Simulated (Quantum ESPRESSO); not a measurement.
# SmSF: parallel and opposed starts

A self-consistent run ends on one state, which hangs on the start. Several orders of SmSF are started in Quantum ESPRESSO and their energies compared.

Calculated with Quantum ESPRESSO 7.5; PBE with U = 6 eV on Sm f (atomic projectors); plane waves with SSSP 1.3 efficiency PBE potentials, no spin-orbit coupling.

Most raw output is cut from this account.

### Step 1. The starting structure

The structure is tetragonal, space group P4/nmm (No. 129). Conventional cell: a = 3.884 Å, b = 3.884 Å, c = 6.880 Å, α = 90.00°, β = 90.00°, γ = 90.00°. Nearest to Sm lie 4 F at 2.50 Å and 5 S at 2.87 Å. Nearest to S lie 5 Sm at 2.87 Å. F has 4 Sm at 2.50 Å nearest. Farther neighbours and most contacts between anions are not listed.

Coordinates:

```cif
data_structure
_symmetry_space_group_name_H-M 'P4/nmm:1'
_symmetry_Int_Tables_number 129
_cell_length_a 3.8836
_cell_length_b 3.8836
_cell_length_c 6.8795
_cell_angle_alpha 90.000
_cell_angle_beta 90.000
_cell_angle_gamma 90.000
_cell_volume 103.76
loop_
_atom_site_label
_atom_site_type_symbol
_atom_site_symmetry_multiplicity
_atom_site_Wyckoff_symbol
_atom_site_fract_x
_atom_site_fract_y
_atom_site_fract_z
_atom_site_occupancy
Sm1 Sm 2 c 0.50000 0.00000 0.22943 1
S1 S 2 c 0.50000 0.00000 0.64700 1
F1 F 2 a 0.00000 0.00000 0.00000 1
```

The cell comes from the Crystallography Open Database.

### Step 2. Run 1, typed as ferro ++

The signs are those of the starting moments on the seeded atoms, the atoms that are given a moment.

Input file pw.in:

```
&CONTROL
  calculation = 'scf'
  prefix = 'pwscf'
  outdir = './tmp'
  pseudo_dir = './pseudo'
  disk_io = 'nowf'
/
&SYSTEM
  ibrav = 0
  nat = 6
  ntyp = 3
  ecutwfc = 45
  ecutrho = 360
  nbnd = 44
  occupations = 'smearing'
  smearing = 'fd'
  degauss = 0.00999582
  nspin = 2
  starting_magnetization(1) = 0.3125
  starting_magnetization(2) = 0
  starting_magnetization(3) = 0
/
&ELECTRONS
  conv_thr = 6d-07
  electron_maxstep = 150
  mixing_beta = 0.3
/
ATOMIC_SPECIES
Sm    150.3600 Sm.paw.z_16.atompaw.wentzcovitch.v1.2.upf
S      32.0600 s_pbe_v1.4.uspp.F.UPF
F      18.9984 f_pbe_v1.4.uspp.F.UPF
CELL_PARAMETERS bohr
   7.3389403776    0.0000000000    0.0000000000
   0.0000000000    7.3389403776    0.0000000000
   0.0000000000    0.0000000000   13.0003708744
ATOMIC_POSITIONS crystal
Sm      0.5000000000    0.0000000000    0.2294300000
Sm      0.0000000000    0.5000000000    0.7705700000
S       0.5000000000    0.0000000000    0.6470000000
S       0.0000000000    0.5000000000    0.3530000000
F       0.0000000000    0.0000000000    0.0000000000
F       0.5000000000    0.5000000000    0.0000000000
K_POINTS automatic
6 6 6 0 0 0
HUBBARD {atomic}
U Sm-4f 6.0000
```

Command:

```bash
OMP_NUM_THREADS=1 mpirun -n 2 pw.x -nk 2 -in pw.in > pw.out
```

Wall time 7.4 min (2 MPI ranks of Arm Neoverse N1, shared host); peak memory 1.2 GiB; 15 min of CPU time.

Spin moment in the atom's sphere by atom:

| atom | spin moment in the atom's sphere (μB) |
| --- | --- |
| Sm1 | 5.28 |
| Sm2 | 5.28 |
| S3 | -0.22 |
| S4 | -0.22 |
| F5 | -0.02 |
| F6 | -0.02 |

Numbers from this step:

| Item | Value |
| --- | --- |
| smearing term TS | 0.3521 eV |
| magnetization | 10.38 μB |
| absolute magnetization | 11.43 μB |
| final state | ferromagnetic |

Spin density in the ac plane at fractional y = 0.000, with atoms of Sm and S and F within 0.2 Å of it.

Values in e/Å³, 24 rows by 14 columns, each cell a mean:
```
-0.1  0.0  0.0  0.0  0.0  0.0  0.0  0.0  0.0  0.0  0.0  0.0  0.0  0.0
 0.0  0.0  0.0  0.0  0.0  0.0  0.0  0.0  0.0  0.0  0.0  0.0  0.0  0.0
 0.0  0.0  0.0  0.0  0.0  0.0  0.0  0.0  0.0  0.0  0.0  0.0  0.0  0.0
 0.0  0.0  0.0  0.0  0.0  0.0  0.0  0.0  0.0  0.0  0.0  0.0  0.0  0.0
 0.0  0.0  0.0  0.0  0.0  0.0  0.0  0.0  0.0  0.0  0.0  0.0  0.0  0.0
 0.0  0.0  0.0  0.0  0.0  0.0  0.0 -0.1  0.0  0.0  0.0  0.0  0.0  0.0
 0.0  0.0  0.0  0.0  0.0  0.0  0.0  0.0 -0.1  0.0  0.0  0.0  0.0  0.0
 0.0  0.0  0.0  0.0  0.0  0.0  0.0  0.0  0.0  0.0  0.0  0.0  0.0  0.0
 0.0  0.0  0.0  0.0  0.0  0.0  0.0 -0.1  0.0  0.0  0.0  0.0  0.0  0.0
 0.0  0.0  0.0  0.0  0.0  0.0  0.0  0.0  0.0  0.0  0.0  0.0  0.0  0.0
 0.0  0.0  0.0  0.0  0.0  0.0 -0.1 -0.1  0.0  0.0  0.0  0.0  0.0  0.0
 0.0  0.0  0.0  0.0  0.0  0.0  0.0  0.0  0.0  0.0  0.0  0.0  0.0  0.0
 0.0  0.0  0.0  0.0  0.0  0.0  0.0  0.0  0.0  0.0  0.0  0.0  0.0  0.0
 0.0  0.0  0.0  0.0  0.0  0.0  0.0  0.0  0.0  0.0  0.0  0.0  0.0  0.0
 0.0  0.0  0.0  0.0  0.0  0.0  0.0  0.0  0.0  0.0  0.0  0.0  0.0  0.0
 0.0  0.0  0.0  0.0  0.1  0.3  0.4  0.4  0.4  0.2  0.0  0.0  0.0  0.0
 0.0  0.0  0.0  0.0  0.3  1.3  2.5  2.8  2.1  0.8  0.1  0.0  0.0  0.0
 0.0  0.0  0.0  0.1  0.7  2.6  5.2  6.0  4.2  1.7  0.3  0.0  0.0  0.0
 0.0  0.0  0.0  0.1  0.8  3.0  5.8  6.8  4.7  1.9  0.3  0.0  0.0  0.0
 0.0  0.0  0.0  0.0  0.4  1.8  3.6  4.1  3.0  1.1  0.2  0.0  0.0  0.0
 0.0  0.0  0.0  0.0  0.1  0.6  1.0  1.0  0.9  0.4  0.1  0.0  0.0  0.0
 0.0  0.0  0.0  0.0  0.0  0.1  0.0  0.0  0.0  0.0  0.0  0.0  0.0  0.0
-0.1  0.0  0.0  0.0  0.0  0.0  0.0  0.0  0.0  0.0  0.0  0.0  0.0  0.0
-0.1  0.0  0.0  0.0  0.0  0.0  0.0  0.0  0.0  0.0  0.0  0.0  0.0  0.0
```
Columns run along a (3.9 Å), rows up along c (6.9 Å). Atoms in or near the plane, at fractional coordinates: Sm at (0.50, 0.23), S at (0.50, 0.65), F at (0.00, 0.00).

Valence density in the ac plane at fractional y = 0.000, with atoms of Sm and S and F within 0.2 Å of it. It is the smooth field of the valence electrons, not physical close to the nuclei.

Values in e/Å³, 24 rows by 14 columns, each cell a mean:
```
10  6  2  0  0  0  0  0  0  0  0  1  3  8
 3  2  1  0  0  0  0  0  0  0  0  0  1  3
 1  1  0  0  0  0  0  0  0  0  0  0  0  1
 0  0  0  0  0  0  0  0  0  0  0  0  0  0
 0  0  0  0  0  0  0  0  0  0  0  0  0  0
 0  0  0  0  0  1  1  1  1  1  0  0  0  0
 0  0  0  0  1  1  1  1  1  1  1  0  0  0
 0  0  0  0  1  1  1  1  1  1  1  0  0  0
 0  0  0  0  1  1  1  1  1  1  1  0  0  0
 0  0  0  0  1  1  1  1  1  1  1  0  0  0
 0  0  0  0  0  1  1  1  1  1  0  0  0  0
 0  0  0  0  0  0  1  1  1  0  0  0  0  0
 0  0  0  0  0  0  0  0  0  0  0  0  0  0
 0  0  0  0  0  0  0  0  0  0  0  0  0  0
 0  0  0  0  0  0  0  1  0  0  0  0  0  0
 0  0  0  0  1  1  2  2  2  1  0  0  0  0
 0  0  0  0  1  3  5  5  4  2  1  0  0  0
 0  0  0  1  2  5  8  8  7  4  1  0  0  0
 0  0  0  1  2  5  8  9  7  4  1  0  0  0
 0  0  0  0  2  4  6  7  5  3  1  0  0  0
 0  0  0  0  1  2  3  3  3  1  1  0  0  0
 2  1  1  0  0  1  1  1  1  0  0  0  1  2
 7  4  1  0  0  0  0  0  0  0  0  1  2  6
13  8  2  0  0  0  0  0  0  0  0  1  4 10
```
Columns run along a (3.9 Å), rows up along c (6.9 Å). Atoms in or near the plane, at fractional coordinates: Sm at (0.50, 0.23), S at (0.50, 0.65), F at (0.00, 0.00).

### Step 3. Start 2: antiferro +−

pw.in, as its differences from that of step 2:

```diff
@@ -10,6 +10,6 @@
   nat = 6
-  ntyp = 3
+  ntyp = 4
   ecutwfc = 45
   ecutrho = 360
-  nbnd = 44
+  nbnd = 39
   occupations = 'smearing'
@@ -19,4 +19,5 @@
   starting_magnetization(1) = 0.3125
-  starting_magnetization(2) = 0
+  starting_magnetization(2) = -0.3125
   starting_magnetization(3) = 0
+  starting_magnetization(4) = 0
 /
@@ -28,3 +29,4 @@
 ATOMIC_SPECIES
-Sm    150.3600 Sm.paw.z_16.atompaw.wentzcovitch.v1.2.upf
+Sm1   150.3600 Sm.paw.z_16.atompaw.wentzcovitch.v1.2.upf
+Sm2   150.3600 Sm.paw.z_16.atompaw.wentzcovitch.v1.2.upf
 S      32.0600 s_pbe_v1.4.uspp.F.UPF
@@ -36,4 +38,4 @@
 ATOMIC_POSITIONS crystal
-Sm      0.5000000000    0.0000000000    0.2294300000
-Sm      0.0000000000    0.5000000000    0.7705700000
+Sm1     0.5000000000    0.0000000000    0.2294300000
+Sm2     0.0000000000    0.5000000000    0.7705700000
 S       0.5000000000    0.0000000000    0.6470000000
@@ -45,2 +47,3 @@
 HUBBARD {atomic}
-U Sm-4f 6.0000
+U Sm1-4f 6.0000
+U Sm2-4f 6.0000
```

The job ended after 29 min (2 MPI ranks; peak memory 1.2 GiB; 58 min of CPU time).

Spin moment in the atom's sphere by atom:

| atom | spin moment in the atom's sphere (μB) |
| --- | --- |
| Sm1 | 5.30 |
| Sm2 | -5.24 |
| S3 | 0.09 |
| S4 | -0.14 |
| F5 | 0.00 |
| F6 | 0.00 |

This step gave:

| Item | Value |
| --- | --- |
| smearing term TS | 0.7047 eV |
| magnetization | 0.012 μB |
| absolute magnetization | 11.23 μB |
| final state | antiferromagnetic |

Spin density in the ac plane at fractional y = 0.000, with atoms of Sm and S and F within 0.2 Å of it.

Values in e/Å³, 24 rows by 14 columns, each cell a mean:
```
0.0 0.0 0.0 0.0 0.0 0.0 0.0 0.0 0.0 0.0 0.0 0.0 0.0 0.0
0.0 0.0 0.0 0.0 0.0 0.0 0.0 0.0 0.0 0.0 0.0 0.0 0.0 0.0
0.0 0.0 0.0 0.0 0.0 0.0 0.0 0.0 0.0 0.0 0.0 0.0 0.0 0.0
0.0 0.0 0.0 0.0 0.0 0.0 0.0 0.0 0.0 0.0 0.0 0.0 0.0 0.0
0.0 0.0 0.0 0.0 0.0 0.0 0.0 0.0 0.0 0.0 0.0 0.0 0.0 0.0
0.0 0.0 0.0 0.0 0.0 0.0 0.0 0.0 0.0 0.0 0.0 0.0 0.0 0.0
0.0 0.0 0.0 0.0 0.0 0.0 0.0 0.0 0.0 0.0 0.0 0.0 0.0 0.0
0.0 0.0 0.0 0.0 0.0 0.0 0.0 0.0 0.0 0.0 0.0 0.0 0.0 0.0
0.0 0.0 0.0 0.0 0.0 0.0 0.0 0.0 0.0 0.0 0.0 0.0 0.0 0.0
0.0 0.0 0.0 0.0 0.0 0.0 0.0 0.0 0.0 0.0 0.0 0.0 0.0 0.0
0.0 0.0 0.0 0.0 0.0 0.0 0.0 0.0 0.0 0.0 0.0 0.0 0.0 0.0
0.0 0.0 0.0 0.0 0.0 0.0 0.0 0.0 0.0 0.0 0.0 0.0 0.0 0.0
0.0 0.0 0.0 0.0 0.0 0.0 0.0 0.0 0.0 0.0 0.0 0.0 0.0 0.0
0.0 0.0 0.0 0.0 0.0 0.0 0.0 0.0 0.0 0.0 0.0 0.0 0.0 0.0
0.0 0.0 0.0 0.0 0.0 0.0 0.1 0.1 0.1 0.0 0.0 0.0 0.0 0.0
0.0 0.0 0.0 0.0 0.1 0.3 0.7 0.8 0.5 0.2 0.0 0.0 0.0 0.0
0.0 0.0 0.0 0.0 0.3 1.2 2.7 3.2 2.1 0.8 0.1 0.0 0.0 0.0
0.0 0.0 0.0 0.1 0.7 2.6 5.2 6.1 4.2 1.7 0.3 0.0 0.0 0.0
0.0 0.0 0.0 0.1 0.8 3.0 5.8 6.9 4.7 2.0 0.3 0.0 0.0 0.0
0.0 0.0 0.0 0.0 0.4 1.8 3.7 4.4 3.0 1.1 0.2 0.0 0.0 0.0
0.0 0.0 0.0 0.0 0.1 0.5 1.3 1.5 1.0 0.3 0.0 0.0 0.0 0.0
0.0 0.0 0.0 0.0 0.0 0.1 0.1 0.2 0.1 0.0 0.0 0.0 0.0 0.0
0.0 0.0 0.0 0.0 0.0 0.0 0.0 0.0 0.0 0.0 0.0 0.0 0.0 0.0
0.0 0.0 0.0 0.0 0.0 0.0 0.0 0.0 0.0 0.0 0.0 0.0 0.0 0.0
```
Columns run along a (3.9 Å), rows up along c (6.9 Å). Atoms in or near the plane, at fractional coordinates: Sm at (0.50, 0.23), S at (0.50, 0.65), F at (0.00, 0.00).

Valence density in the ac plane at fractional y = 0.000, with atoms of Sm and S and F within 0.2 Å of it. It is the smooth field of the valence electrons, not physical close to the nuclei.

Ten steps, logarithmic in the rise over the least value, from '_' (0 e/Å³) to '@' (13 e/Å³), each cell a mean:
```
@@%%++::..__________..--**%%
##**==..____________..::==**
==--::..______________..::--
......__............____....
______....::::--::::....____
____....::--======--::..____
____..::--==========--::..__
____..--============--::..__
____..--============--::..__
____..::============--::..__
____..::--========--::..____
______..::--------::....____
________....::::::....______
________....::::....________
________..::------::..______
______..--==****++==::..____
____..::==**##%%##**--..____
____..--**##%%@@%%##==::..__
____..--**%%%%@@%%##++::..__
......--++##%%%%%%**==::....
::::::::==++**##**++--::::::
++++--::::--====----::::==++
%%##++::....::::......--**%%
@@%%**--..__________..==##@@
```
Columns run along a (3.9 Å), rows up along c (6.9 Å). Atoms in or near the plane, at fractional coordinates: Sm at (0.50, 0.23), S at (0.50, 0.65), F at (0.00, 0.00).

### Step 4. Start 3: no spin polarisation

Input file pw.in:

```
&CONTROL
  calculation = 'scf'
  prefix = 'pwscf'
  outdir = './tmp'
  pseudo_dir = './pseudo'
  disk_io = 'nowf'
/
&SYSTEM
  ibrav = 0
  nat = 6
  ntyp = 3
  ecutwfc = 45
  ecutrho = 360
  nbnd = 39
  occupations = 'smearing'
  smearing = 'fd'
  degauss = 0.00999582
/
&ELECTRONS
  conv_thr = 6d-07
  electron_maxstep = 150
  mixing_beta = 0.3
/
ATOMIC_SPECIES
Sm    150.3600 Sm.paw.z_16.atompaw.wentzcovitch.v1.2.upf
S      32.0600 s_pbe_v1.4.uspp.F.UPF
F      18.9984 f_pbe_v1.4.uspp.F.UPF
CELL_PARAMETERS bohr
   7.3389403776    0.0000000000    0.0000000000
   0.0000000000    7.3389403776    0.0000000000
   0.0000000000    0.0000000000   13.0003708744
ATOMIC_POSITIONS crystal
Sm      0.5000000000    0.0000000000    0.2294300000
Sm      0.0000000000    0.5000000000    0.7705700000
S       0.5000000000    0.0000000000    0.6470000000
S       0.0000000000    0.5000000000    0.3530000000
F       0.0000000000    0.0000000000    0.0000000000
F       0.5000000000    0.5000000000    0.0000000000
K_POINTS automatic
6 6 6 0 0 0
HUBBARD {atomic}
U Sm-4f 6.0000
```

It took 6.5 min on 2 MPI ranks; peak memory 1 GiB; 13 min of CPU time.

This step gave:

```yaml
smearing_term_ts: 1.740 eV
final_state: non-magnetic (no spin polarisation)
```

### Step 5. Ranking

An order is kept where moments of 0.15 μB or more survive with the typed signs; meshes match where a doubled cell samples the same k points as the first cell.

Orders:

| start | final state | typed order kept | energy over the lowest (meV a seeded atom) | largest site moment (μB) | net moment (μB a cell of the first run) | mesh matched | CPU time (s) |
| --- | --- | --- | --- | --- | --- | --- | --- |
| ferro ++ | ferromagnetic | yes | 0 | 5.275 | 10.39 | yes | 881.9 |
| antiferro +- | antiferromagnetic | yes | 1493 | 5.303 | 0.01238 | yes | 3507 |
| no spin polarisation | non-magnetic | - | 10536 | 0 | 0 | yes | 785.3 |

### Step 6. Fillings of the first corrected shells

| start | type | spin | occupation numbers |
| --- | --- | --- | --- |
| ferro ++ | Sm | up | 0.010 0.733 0.733 0.997 0.998 1.000 1.000 |
| ferro ++ | Sm | down | 0.003 0.003 0.006 0.007 0.007 0.007 0.008 |
| ferro ++ | Sm | up | 0.010 0.733 0.733 0.997 0.998 1.000 1.000 |
| ferro ++ | Sm | down | 0.003 0.003 0.006 0.007 0.007 0.007 0.008 |
| antiferro +- | Sm1 | up | 0.681 0.697 0.697 0.718 0.736 1.000 1.000 |
| antiferro +- | Sm1 | down | 0.003 0.003 0.006 0.006 0.006 0.007 0.007 |
| antiferro +- | Sm2 | up | 0.003 0.003 0.006 0.007 0.007 0.007 0.007 |
| antiferro +- | Sm2 | down | 0.602 0.602 0.609 0.631 1.001 1.001 1.001 |

### Step 7. What came out

```json
{
  "moments, largest by run": "5.28, 5.30, 0 μB",
  "spread of the energies of the runs with moments": "1493 meV a seeded atom"
}
```

What this shows: Under a U these runs seem to end in unlike orbital states: the fillings of their corrected shells differ, or their energies lie too far apart for exchange alone. The differences are then no exchange energies, and the ranking says little of the magnetic order. Seeding all runs from one set of occupation matrices is the usual remedy. Open 4f shells have many stationary orbital fillings, so the state need not be the lowest, and spin-only moments miss the orbital part. Energies are free energies at an electronic temperature of 1580 K, which lowers moments and differences where the moments are itinerant. The cutoff lies under the 50 Ry that these files are usually run at. Degenerate orbitals of a corrected shell are partly filled. Whether a state of lower symmetry lies under this one was not tested; under a U it often does.

[Logs and program files are shortened in this print: banners, set-up blocks, solver, clock and traceback lines can be left out without a mark of their own.]

[Logs are printed without paths, hosts, clocks, repeated set-up lines and the standing remarks that a program may print on its own settings, such as how far it seeks lower states.]

[Hosts, paths, dates, database ids (printed as entryN), source tags and the programs' standing remarks are cut or masked in the printed files.]

[Where a cell is said to come from a database of computed structures, the database is the Materials Project.]
